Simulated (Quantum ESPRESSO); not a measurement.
## Au (Gold): heat capacity C_V against temperature, fitted and tested on a withheld row

The database entry behind the starting cell differs from later determinations by our own check (0.1 to 0.3 % short, probably kX units), so it need not match the best structure at ambient conditions.

System: Au (Gold), 1 Au in the cell, space group Fm-3m. Cell as run: a = 2.884, b = 2.884, c = 2.884 Å, angles 60.0, 60.0, 60.0°, 1 atoms. From the study “Au (Gold): phonons and their coupling to the electrons”.

Method: DFT PBEsol, scalar-relativistic, plane waves, GBRV ultrasoft pseudopotentials (Quantum ESPRESSO 7.5). Settings shared by all rows: cutoff 40 Ry, 16×16×16 k-mesh, Marzari-Vanderbilt occupations, smearing width 0.02 Ry, 4×4×4 q-mesh, acoustic sum rule “crystal”, DOS mesh 19×19×19. These are harmonic frequencies at zero temperature: anharmonic shifts and linewidths and thermal expansion are left out. Spin-orbit coupling is left out, which can matter for the heavy elements here.

Harmonic thermodynamic functions per atom, summed over the density of states scaled to three modes an atom; melting is ignored.

Results; the value marked ? is withheld:

| temperature (K) | heat capacity C_V (J/mol-atom/K) |
| --- | --- |
| 0 | 0.00 |
| 50 | 14.89 |
| 100 | 21.48 |
| 200 | ? |
| 300 | 24.51 |
| 400 | 24.70 |
| 500 | 24.79 |
| 600 | 24.83 |
| 700 | 24.86 |
| 800 | 24.88 |
| 900 | 24.90 |
| 1000 | 24.90 |

Q: Fit the rows given and predict the heat capacity C_V at temperature = 200 K.

**Law.** At high temperature the harmonic heat capacity approaches 3R as C_V = 3R (1 − Θ²/20T² + b/T⁴), a parabola in 1/T², with Θ the second-moment Debye temperature. Only rows above 0.85 × 3R are used. In symbols, C_V = c0 + c1 w + c2 w², w = 10⁴/T², with heat capacity C_V in J/mol-atom/K.

**Fit.** Least squares on 9 rows gives c0 = 24.9425, c1 = -3.9334 and c2 = 0.47091.

| temperature (K) | w | computed | fit | computed − fit |
| --- | --- | --- | --- | --- |
| 100 | 1 | 21.48 | 21.480 | 0.000 |
| 300 | 0.11111 | 24.51 | 24.511 | -0.001 |
| 400 | 0.0625 | 24.70 | 24.699 | 0.001 |
| 500 | 0.04 | 24.79 | 24.786 | 0.004 |
| 600 | 0.027778 | 24.83 | 24.834 | -0.004 |
| 700 | 0.020408 | 24.86 | 24.862 | -0.002 |
| 800 | 0.015625 | 24.88 | 24.881 | -0.001 |
| 900 | 0.012346 | 24.90 | 24.894 | 0.006 |
| 1000 | 0.01 | 24.90 | 24.903 | -0.003 |

The intercept, 24.94, stands against 3R = 24.94 J/(mol K). From the linear term, Θ = √(−20 × 10⁴ c1 / c0) = 178 K.

**Prediction.** At temperature = 200 K, w = 0.25, so the law predicts 23.989 J/mol-atom/K. The computed value is 23.99 J/mol-atom/K, within one unit of its last digit of the prediction. The row lies between fitted rows, so this is an interpolation. The miss is of the size of the rounding of the printed values.

Wall times in the study that this comes from, which may hold more runs than are used here (PBEsol, Au, 1 atom, k-mesh 16×16×16, cutoff 40 Ry, q-mesh 4×4×4), on shared hosts:

| program | run | hardware | wall time |
| --- | --- | --- | --- |
| Quantum ESPRESSO's ph.x | phonons by linear response | 4 MPI ranks of Arm Neoverse V1 | 22 min |
| Quantum ESPRESSO's matdyn.x | phonon density of states, Eliashberg function | 1 thread of Arm Neoverse V1 | 22 s |

Each time is that of one step. Some steps read the files of earlier runs, which need not all be listed here.

[Hosts, paths, dates, database ids (printed as entryN), source tags and the programs' standing remarks are cut or masked in the printed files.]
